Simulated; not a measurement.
**The complex V_Zn-H in ZnS (F-43m) at charge −1**

One charge state (−1) of a complex in ZnS (F-43m), run in a cell of 54 host atoms with 1 Zn taken out and 1 H put in.

Calculated with an electronic-structure code; plane-wave PAW DFT, r2SCAN; relaxation and single points of a defect supercell at fixed charge in a uniform background.

**1. The starting structure**

The cell holds 54 atoms: 26 Zn, 27 S and 1 H. Its edges and angles: a = 11.435 Å, b = 11.435 Å, c = 11.435 Å, α = 60.0°, β = 60.0°, γ = 60.0°. It derives from ZnS (space group F-43m). Nearest the centre at fractional (0.667, 0.333, 0.667): H54 at 0.83 Å, S22 at 2.33 Å, S40 at 2.33 Å, S24 at 2.33 Å, S28 at 2.33 Å, Zn43 at 3.81 Å, Zn35 at 3.81 Å, Zn11 at 3.81 Å. The cell carries charge −1.

Coordinates:

```xyz
54
Lattice="0.0000 8.0855 8.0855 8.0855 0.0000 8.0855 8.0855 8.0855 0.0000" Properties=species:S:1:pos:R:3 pbc="T T T"
Zn    0.0000    0.0000    0.0000
S     4.0427    4.0427    4.0427
Zn    2.6952    2.6952    0.0000
S     6.7379    6.7379    4.0427
Zn    5.3903    5.3903    0.0000
S     9.4331    9.4331    4.0427
Zn    2.6952    0.0000    2.6952
S     6.7379    4.0427    6.7379
Zn    5.3903    2.6952    2.6952
S     9.4331    6.7379    6.7379
Zn    8.0855    5.3903    2.6952
S    12.1282    9.4331    6.7379
Zn    5.3903    0.0000    5.3903
S     9.4331    4.0427    9.4331
Zn    8.0855    2.6952    5.3903
S    12.1282    6.7379    9.4331
Zn   10.7806    5.3903    5.3903
S    14.8234    9.4331    9.4331
Zn    0.0000    2.6952    2.6952
S     4.0427    6.7379    6.7379
Zn    2.6952    5.3903    2.6952
S     6.7379    9.4331    6.7379
Zn    5.3903    8.0855    2.6952
S     9.4331   12.1282    6.7379
Zn    2.6952    2.6952    5.3903
S     6.7379    6.7379    9.4331
Zn    5.3903    5.3903    5.3903
S     9.4331    9.4331    9.4331
Zn    8.0855    8.0855    5.3903
S    12.1282   12.1282    9.4331
Zn    5.3903    2.6952    8.0855
S     9.4331    6.7379   12.1282
Zn    8.0855    5.3903    8.0855
S    12.1282    9.4331   12.1282
Zn   10.7806    8.0855    8.0855
S    14.8234   12.1282   12.1282
Zn    0.0000    5.3903    5.3903
S     4.0427    9.4331    9.4331
Zn    2.6952    8.0855    5.3903
S     6.7379   12.1282    9.4331
Zn    5.3903   10.7806    5.3903
S     9.4331   14.8234    9.4331
Zn    2.6952    5.3903    8.0855
S     6.7379    9.4331   12.1282
Zn    5.3903    8.0855    8.0855
S     9.4331   12.1282   12.1282
S    12.1282   14.8234   12.1282
Zn    5.3903    5.3903   10.7806
S     9.4331    9.4331   14.8234
Zn    8.0855    8.0855   10.7806
S    12.1282   12.1282   14.8234
Zn   10.7806   10.7806   10.7806
S    14.8234   14.8234   14.8234
H     7.6044   10.2996    7.6044
```

Known beforehand: the electronic dielectric constant, 6.09, and the static one, 9.21, computed on the host (DFPT, PBEsol, on the r2SCAN cell), and a cell off the functional's own equilibrium shifts the ionic part.

The cell's shortest repeat is 11.4 Å.

**2. Relaxing the atoms, r2SCAN**

Each atom starts 0.05 Å or so off its site in a random direction: a symmetric start keeps its symmetry, and would miss off-centre moves and Jahn–Teller distortions. Forces are taken at one point at (¼, ¼, ¼). The cell holds 1 electron more than the neutral one, with a uniform background that keeps it neutral on the whole.

qm1.relax/input.yaml reads:

```yaml
crystal:
  lattice:
    - [0.0, 2.69516123, 2.69516123]
    - [2.69516123, 0.0, 2.69516123]
    - [2.69516123, 2.69516123, 0.0]
  atoms:
    - { symbol: Zn, position: [0.0, 0.0, 0.0] }
    - { symbol: S, position: [0.75, 0.75, 0.75] }
  supercell: [3, 3, 3]
  defects:
    - { vacancy: 46 }
    - { interstitial: { symbol: H, position: [0.636917, 0.303584, 0.636917] } }
total_charge: -1
basis:
  ecutwfc: 500
  xc_grid: 2
hamiltonian:
  xc: r2scan
  pseudopotentials: { kind: paw, paw: { folder: soft_1 } }
kpoints:
  mp_grid: { grid: [1, 1, 1], shift: [0.25, 0.25, 0.25] }
scf:
  occupations: { method: fixed }
  max_iter: 100
output:
  forces: true
  charged_corrections:
    epsilon: 6.09
    static_epsilon: 9.21
    defect_position: [0.666667, 0.333333, 0.666667]
relax:
  f_tol: 0.02
  max_steps: 80
  random_displacement: { amplitude: 0.05, seed: 8975 }
checkpoint:
  write: "../qm1.relax.run"
  compress: false
  write_wavefunctions: true
  write_every: 100000
```

Run with:

```
dft run input.yaml --threads 4 --pin off --max-ram 15073MiB --backend cpu --events-out ev --progress --plain --runs-dir out
```

Numbers of over 12 decimals in the logs are rounded to 6 here.

The program printed:

```text
[... repeated set-up lines and file paths are left out, and long positions are rounded to six places ...]
Engine: dft, aarch64-unknown-linux-gnu
Pseudopotentials: kind: paw
Pseudopotential: Zn, paw, valence charge 12, recommended cutoff 500 eV (meta_gga), soft_1/Zn.paw
Pseudopotential: S, paw, valence charge 6, recommended cutoff 500 eV (meta_gga), soft_1/S.paw
Pseudopotential: H, paw, valence charge 1, recommended cutoff 500 eV (meta_gga), soft_1/H.paw
Functional definition: r2SCAN
  parameter k0 = 0.174
  parameter k1 = 0.065
  parameter a1 = 4.9479
  exchange = r2scan_x(k0 = k0, k1 = k1, a1 = a1)
  correlation = r2scan_c
Crystal: 54 atoms, lattice volume = 1057.178 Å³
Basis set: ecut = 500 eV, 26813 PW (Γ), exchange–correlation on 180×180×180 points (8 copies of the dense FFT grid, shifted against one another)
Bands: 292, of which v1, the nominal top of the filled ones, is band 238 counted from 1 (237 counted from 0)
Symmetry: 1 space group operations
k-points: 1
Non-local potential: Zn, projectors of the file, l = 0: 2, l = 1: 2, l = 2: 3, l = 3: 1
Non-local potential: S, projectors of the file, l = 0: 2, l = 1: 2, l = 2: 1
Non-local potential: H, projectors of the file, l = 0: 2, l = 1: 1
PAW form: soft (Blöchl's): semilocal exchange-correlation on the pseudo side does not see the compensation charge
PAW frozen core: Zn, regenerated for the run's functional (the file was generated under x = pbe(κ = 0.804, μ = 0.219515), c = pbe(β = 0.066725))
PAW frozen core: S, regenerated for the run's functional (the file was generated under x = pbe(κ = 0.804, μ = 0.219515), c = pbe(β = 0.066725))
PAW one-centre angular grid: Zn, 590 points (default); XC on 160 Gauss nodes
PAW one-centre angular grid: S, 302 points (default); XC on 160 Gauss nodes
PAW one-centre angular grid: H, 302 points (default); XC on 160 Gauss nodes
Initial density: superposition of atomic densities (chi_scale 0.1, normalization cell, long waves kept (reshape's long-wave potential 0.17 eV rms))
Initial wavefunctions: pseudopotential atomic-orbital guess
Functional: x = r2scan, c = r2scan; τ floored in thin density (d = 2e-4 eV/Å³)
iter 1 solved again at ethr=2.98e-3 eV; its pass at ethr=3.10e-3 eV (dr2=1.42e1 eV) is discarded
SCF iter   1: F=—  HF=-110981.714130 eV  |F-HF|=—  |Δ(HF+E_count)|=         —  Δρ=4.65e-2  dr2=1.43e1  dr2_τ=4.64e-1  ethr=2.98e-3  ⟨swp⟩=1.0  Hψ=1392  notcnv=0  defer=45
preconditioner: auto → Resta (q_TF=auto, 2.389 Å⁻¹)  ε∞=5.5  [insulator: Δε(μ)=3.008 eV  Ē_g=11.800 eV  n_scr=258 (ndim 8)  ℏωp=24.9 eV  f_vac=0.001  ε∞_Penn≈5.5]
SCF iter   2: F=—  HF=-110980.930920 eV  |F-HF|=—  |Δ(HF+E_count)|=   7.83e-1  Δρ=1.89e-2  dr2=3.35e0  dr2_τ=3.76e-2  ethr=2.98e-3  ⟨swp⟩=2.0  Hψ=464  notcnv=0  defer=52
SCF iter   3: F=—  HF=-110981.208480 eV  |F-HF|=—  |Δ(HF+E_count)|=   2.78e-1  Δρ=1.28e-2  dr2=1.10e0  dr2_τ=1.40e-2  ethr=7.03e-4  ⟨swp⟩=3.0  Hψ=539  notcnv=0  defer=52
SCF iter   4: F=—  HF=-110981.033909 eV  |F-HF|=—  |Δ(HF+E_count)|=   1.75e-1  Δρ=3.10e-3  dr2=7.42e-2  dr2_τ=1.13e-3  ethr=2.31e-4  ⟨swp⟩=3.0  Hψ=461  notcnv=0  defer=52
SCF iter   5: F=—  HF=-110981.051866 eV  |F-HF|=—  |Δ(HF+E_count)|=   1.80e-2  Δρ=4.74e-4  dr2=2.87e-3  dr2_τ=3.41e-4  ethr=1.56e-5  ⟨swp⟩=2.0  Hψ=558  notcnv=0  defer=52
SCF iter   6: F=—  HF=-110981.053722 eV  |F-HF|=—  |Δ(HF+E_count)|=   1.86e-3  Δρ=3.10e-4  dr2=7.06e-4  dr2_τ=8.38e-6  ethr=6.03e-7  ⟨swp⟩=2.0  Hψ=487  notcnv=0  defer=52
SCF iter   7: F=—  HF=-110981.053919 eV  |F-HF|=—  |Δ(HF+E_count)|=   1.96e-4  Δρ=2.52e-4  dr2=3.98e-4  dr2_τ=3.75e-6  ethr=1.48e-7  ⟨swp⟩=2.0  Hψ=458  notcnv=0  defer=52
SCF iter   8: F=—  HF=-110981.053799 eV  |F-HF|=—  |Δ(HF+E_count)|=   1.20e-4  Δρ=6.82e-5  dr2=3.61e-5  dr2_τ=3.93e-7  ethr=8.36e-8  ⟨swp⟩=2.0  Hψ=401  notcnv=0  defer=52
SCF iter   9: F=-110981.053794 eV  HF=-110981.053795 eV  |F-HF|=1.69e-6  |Δ(HF+E_count)|=   3.43e-6  Δρ=2.09e-5  dr2=3.18e-6  dr2_τ=3.75e-8  ethr=2.10e-9  ⟨swp⟩=5.0  Hψ=1221  notcnv=0
SCF 1 converged in 9 iterations: F = -110981.053794 eV  dr2 = 3.18e-6
  greatest PAW one-centre occupation: 0.984 electrons in one spin orbital (limit 2), on the Zn atom at site 51 (counted from 0), in its partial waves of l = 2
relax step   1: F+E_penalty+E_count = -110981.05379368 eV  Δ(F+E_penalty+E_count) = +0.000e0 eV  max|allowed force component| = 1.308e0 eV/Å  Δτ_max = 0.0000 Å  (9 SCF iters, dr2 threshold 1.00e-5 eV, accepted)
[... the SCF cycles and remarks between the steps are left out from here to the last step ...]
relax step   2: F+E_penalty+E_count = -110981.86265834 eV  Δ(F+E_penalty+E_count) = -8.089e-1 eV  max|allowed force component| = 6.848e-1 eV/Å  Δτ_max = 0.1203 Å  (6 SCF iters, dr2 threshold 1.00e-4 eV, accepted)
relax step   3: F+E_penalty+E_count = -110982.12297380 eV  Δ(F+E_penalty+E_count) = -2.603e-1 eV  max|allowed force component| = 5.266e-1 eV/Å  Δτ_max = 0.1893 Å  (6 SCF iters, dr2 threshold 2.93e-5 eV, accepted)
relax step   4: F+E_penalty+E_count = -110982.15880019 eV  Δ(F+E_penalty+E_count) = -3.583e-2 eV  max|allowed force component| = 5.133e-2 eV/Å  Δτ_max = 0.0460 Å  (5 SCF iters, dr2 threshold 7.60e-5 eV, accepted)
relax step   5: F+E_penalty+E_count = -110982.15880718 eV  Δ(F+E_penalty+E_count) = -6.989e-6 eV  max|allowed force component| = 5.144e-2 eV/Å  Δτ_max = 0.0000 Å  (5 SCF iters, accepted)
SCF iter   1: F=—  HF=-110982.152706 eV  |F-HF|=—  |Δ(HF+E_count)|=         —  Δρ=5.18e-4  dr2=1.52e-3  dr2_τ=6.72e-3  ethr=3.85e-6  ⟨swp⟩=6.0  Hψ=750  notcnv=0  defer=52
SCF iter   2: F=—  HF=-110982.158858 eV  |F-HF|=—  |Δ(HF+E_count)|=   6.15e-3  Δρ=2.89e-4  dr2=3.80e-4  dr2_τ=1.39e-5  ethr=3.20e-7  ⟨swp⟩=3.0  Hψ=559  notcnv=0  defer=52
SCF iter   3: F=—  HF=-110982.158967 eV  |F-HF|=—  |Δ(HF+E_count)|=   1.09e-4  Δρ=9.57e-5  dr2=5.83e-5  dr2_τ=1.73e-6  ethr=7.98e-8  ⟨swp⟩=2.0  Hψ=469  notcnv=0  defer=49
SCF iter   4: F=—  HF=-110982.159616 eV  |F-HF|=—  |Δ(HF+E_count)|=   6.49e-4  Δρ=3.76e-5  dr2=9.23e-6  dr2_τ=1.00e-7  ethr=1.22e-8  ⟨swp⟩=2.0  Hψ=485  notcnv=0  defer=45
SCF iter   5: F=—  HF=-110982.159613 eV  |F-HF|=—  |Δ(HF+E_count)|=   3.36e-6  Δρ=1.13e-5  dr2=1.88e-6  dr2_τ=2.78e-8  ethr=1.94e-9  ⟨swp⟩=2.0  Hψ=458  notcnv=0  defer=45
SCF iter   6: F=-110982.159613 eV  HF=-110982.159613 eV  |F-HF|=1.02e-9  |Δ(HF+E_count)|=   2.71e-7  Δρ=2.35e-6  dr2=9.69e-8  dr2_τ=2.25e-9  ethr=2.10e-11  ⟨swp⟩=4.0  Hψ=1425  notcnv=0
SCF 6 converged in 6 iterations: F = -110982.159613 eV  dr2 = 9.69e-8
relax step   6: F+E_penalty+E_count = -110982.15961322 eV  Δ(F+E_penalty+E_count) = -8.060e-4 eV  max|allowed force component| = 1.672e-2 eV/Å  Δτ_max = 0.0108 Å  (6 SCF iters, accepted)
NSCF: frozen V_eff on 1 k-points
the band table was solved once a step of the walk had ended and its energy, with any forces and stress, was formed, with the checks that follow a solve (1299 applications of the Hamiltonian). They found nothing against the state; [...]
iter 1 solved again at ethr=2.03e-11 eV; its pass at ethr=3.10e-3 eV (dr2=9.68e-8 eV) is discarded
SCF iter   1: F=—  HF=-110982.159613 eV  |F-HF|=—  |Δ(HF+E_count)|=         —  Δρ=2.35e-6  dr2=9.68e-8  dr2_τ=2.24e-9  ethr=2.03e-11  ⟨swp⟩=1.0  Hψ=811  notcnv=0
SCF iter   2: F=-110982.159613 eV  HF=-110982.159613 eV  |F-HF|=3.19e-9  |Δ(HF+E_count)|=   1.04e-8  Δρ=1.46e-6  dr2=4.58e-8  dr2_τ=3.82e-10  ethr=2.03e-11  ⟨swp⟩=4.0  Hψ=803  notcnv=0
SCF 7 converged in 2 iterations: F = -110982.159613 eV  dr2 = 4.58e-8
NSCF: frozen V_eff on 1 k-points
the band table was solved once a step of the walk had ended and its energy, with any forces and stress, was formed, with the checks that follow a solve (896 applications of the Hamiltonian). They found nothing against the state; [...]
SCF converged after 2 iterations
Free energy (F): -110982.159613 eV
Harris-Foulkes:  -110982.159613 eV  (|F-HF|=3.19e-9)
Internal energy: -110982.159613 eV  (E = F + TS)
E sigma→0 (E₀):  -110982.159613 eV
Fermi energy:    5.595693 eV
--- Per-component energies (eV) ---
  E_band       = -126.700316
  E_kinetic    = 6685.913772
  E_local      = -60074.774716  (includes V_loc(G=0)·N_el)
  E_nonlocal   = 22422.074434
  E_hartree    = 23024.764653
  E_xc         = -4104.954010
  E_vxc        = -3767.296518  (∫ρ·V_xc dr)
  E_paw        = -66489.525658  (= ΣΔE_a)
  E_vpaw       = -11625.184097  (= ΣTr[D̂ρ^β])
  E_aug_tail   = 0.001757  (compensation charges beyond the density's cutoff)
  E_vtau       = 183.037573  (kinetic-family band-sum trace: ∫τ·v_τ [+ j·A + Jᵃ·Aᵃ] dr)
  E_ewald      = -32437.948104
  E_core_change = -7.711740  (= ΣΔE_core)
  E_smearing   = -0.000000  (= −TS)
  E_closure    = 0.000000  (closes the sum)
  E_deformation_potential = -11.722545  (in the stress; not in F)
  Σ components = -110982.159613   (vs F -110982.159613, Δ=0.00e0)
--- Forces (eV/Å), atoms counted from 1 ---
  atom   1  Zn     0.00122839     0.00535267    -0.00233429
  atom   2  S      0.00717069    -0.00288850    -0.01334030
  [... 8 atoms left out ...]
  atom  11  Zn     0.00082665     0.00577710     0.00464625
  [... 10 atoms left out ...]
  atom  22  S      0.00592857     0.01320137    -0.00006584
  [... 1 atom left out ...]
  atom  24  S      0.00657598    -0.01670292     0.00678872
  atom  25  Zn    -0.00646523     0.00385484     0.00648713
  [... 2 atoms left out ...]
  atom  28  S     -0.00894706    -0.00280012    -0.00175502
  [... 6 atoms left out ...]
  atom  35  Zn     0.00692383     0.00028070    -0.00025711
  [... 4 atoms left out ...]
  atom  40  S      0.00861701     0.00439619    -0.01441744
  [... 2 atoms left out ...]
  atom  43  Zn     0.00071447     0.00388703    -0.00046554
  [... 8 atoms left out ...]
  atom  52  Zn     0.00913205     0.00035126     0.00920374
  [... 1 atom left out ...]
  atom  54  H      0.00305089    -0.00618844    -0.00029892
  max |Σ_I F_I| component: 1.47e-3 eV/Å
--- Charged-cell corrections in eV (Makov–Payne, q = -1.000 e, ε = 9.210) ---
  F (periodic)     = -110982.159613  (uncorrected; the corrections below are reported, never added to it)
  E_corr1          = +0.221642  (monopole, q²α_M/2εL)
  F Makov-Payne    = -110981.937971  (F + E_corr1; no measured alignment; for a localised charge, not one spread in a band: unchecked)
  no potential alignment in this run, which stands beside a crystal: run the host's input off dft write-host-input, and read the two finished runs by dft place-levels (neither reads a slab, a wire or a sheet, whose cell leaves a vacuum)
--- Band table (eV) ---
  k-point 0: bands = ["-8.6225", "-8.1680", "-7.8367", "-7.6741", [... 284 left out ...] "12.5260", "12.7198", "12.7208", "12.7989"]
--- Relaxed structure (6 steps of the walk, 6 accepted, 0 SCFs on fresh bases) ---
  F+E_penalty+E_count = -110982.15961322 eV   max|allowed force component| = 1.672e-2 eV/Å
  atoms:
    - { symbol: Zn, position: [-0.001151, 0.000847, -0.001341] }
    - { symbol: S, position: [0.250626, 0.250790, 0.250030] }
    [... 8 atoms left out ...]
    - { symbol: Zn, position: [-0.005032, 0.329853, 0.663149] }
    [... 10 atoms left out ...]
    - { symbol: S, position: [0.578863, 0.245202, 0.578415] }
    [... 1 atom left out ...]
    - { symbol: S, position: [0.584637, 0.250944, 0.909445] }
    - { symbol: Zn, position: [0.341986, 0.331020, -0.000751] }
    [... 2 atoms left out ...]
    - { symbol: S, position: [0.584701, 0.575981, 0.584380] }
    [... 6 atoms left out ...]
    - { symbol: Zn, position: [0.342228, 0.666025, 0.663980] }
    [... 4 atoms left out ...]
    - { symbol: S, position: [0.909620, 0.251040, 0.584471] }
    [... 2 atoms left out ...]
    - { symbol: Zn, position: [0.663250, 0.330055, -0.005427] }
    [... 8 atoms left out ...]
    - { symbol: Zn, position: [0.663345, 0.661556, 0.662914] }
    [... 1 atom left out ...]
    - { symbol: H, position: [0.627784, 0.293250, 0.626803] }
```

Wall time 2.7 min (4 threads of Arm Neoverse V2, shared host); peak memory 2.8 GiB; 10 min of CPU time.

The steps of the relaxation:

| step | energy less that of the first step (eV) | largest force component (eV/Å) |
| --- | --- | --- |
| 1 | 0.0000 | 1.3082 |
| 2 | -0.8089 | 0.6848 |
| 3 | -1.0692 | 0.5266 |
| 4 | -1.1050 | 0.0513 |
| 5 | -1.1050 | 0.0514 |
| 6 | -1.1058 | 0.0167 |

The atoms that moved most (Å, from the sites as typed, ahead of the random displacement, the mean shift of all atoms taken out):

| atom | dx | dy | dz | length |
| --- | --- | --- | --- | --- |
| H54 | -0.159 | -0.152 | -0.153 | 0.268 |
| S22 | -0.072 | -0.072 | -0.071 | 0.124 |
| Zn52 | -0.066 | -0.053 | -0.064 | 0.106 |
| Zn43 | -0.064 | -0.068 | -0.050 | 0.106 |
| Zn11 | -0.050 | -0.065 | -0.065 | 0.105 |
| Zn41 | -0.044 | 0.080 | -0.045 | 0.101 |
| Zn29 | 0.079 | -0.045 | -0.045 | 0.101 |
| Zn45 | -0.047 | -0.044 | 0.077 | 0.100 |

The largest force component ends at 0.0167 eV/Å, within the tolerance of 0.02 eV/Å. The energy fell by 1.11 eV, counted from the randomly displaced start.

Neighbours of the ideal centre at the end:

| atom | distance (Å) |
| --- | --- |
| H54 | 1.109 |
| S28 | 2.266 |
| S24 | 2.267 |
| S40 | 2.268 |
| S22 | 2.467 |
| Zn43 | 3.712 |
| Zn52 | 3.713 |
| Zn11 | 3.714 |
| Zn35 | 3.758 |
| Zn50 | 3.758 |
| Zn25 | 3.758 |
| Zn9 | 3.759 |
| Zn37 | 3.760 |
| Zn5 | 3.761 |

Neighbours of the added atoms: H54: S22 1.36, S40 2.82, S24 2.83 Å.

(Continued in part 2 of 2.)

[Logs are printed without paths, hosts, clocks, repeated set-up lines and the standing remarks that a program may print on its own settings, such as how far it seeks lower states.]

[Hosts, paths, dates, database ids (printed as entryN), source tags and the programs' standing remarks are cut or masked in the printed files.]

[A defect's name tells the site on which it was built; relaxed atoms can leave that site.]

[For some hosts the program warned that the k-mesh of the response run may be too coarse for force constants and the static dielectric constant; such warnings are not shown here.]
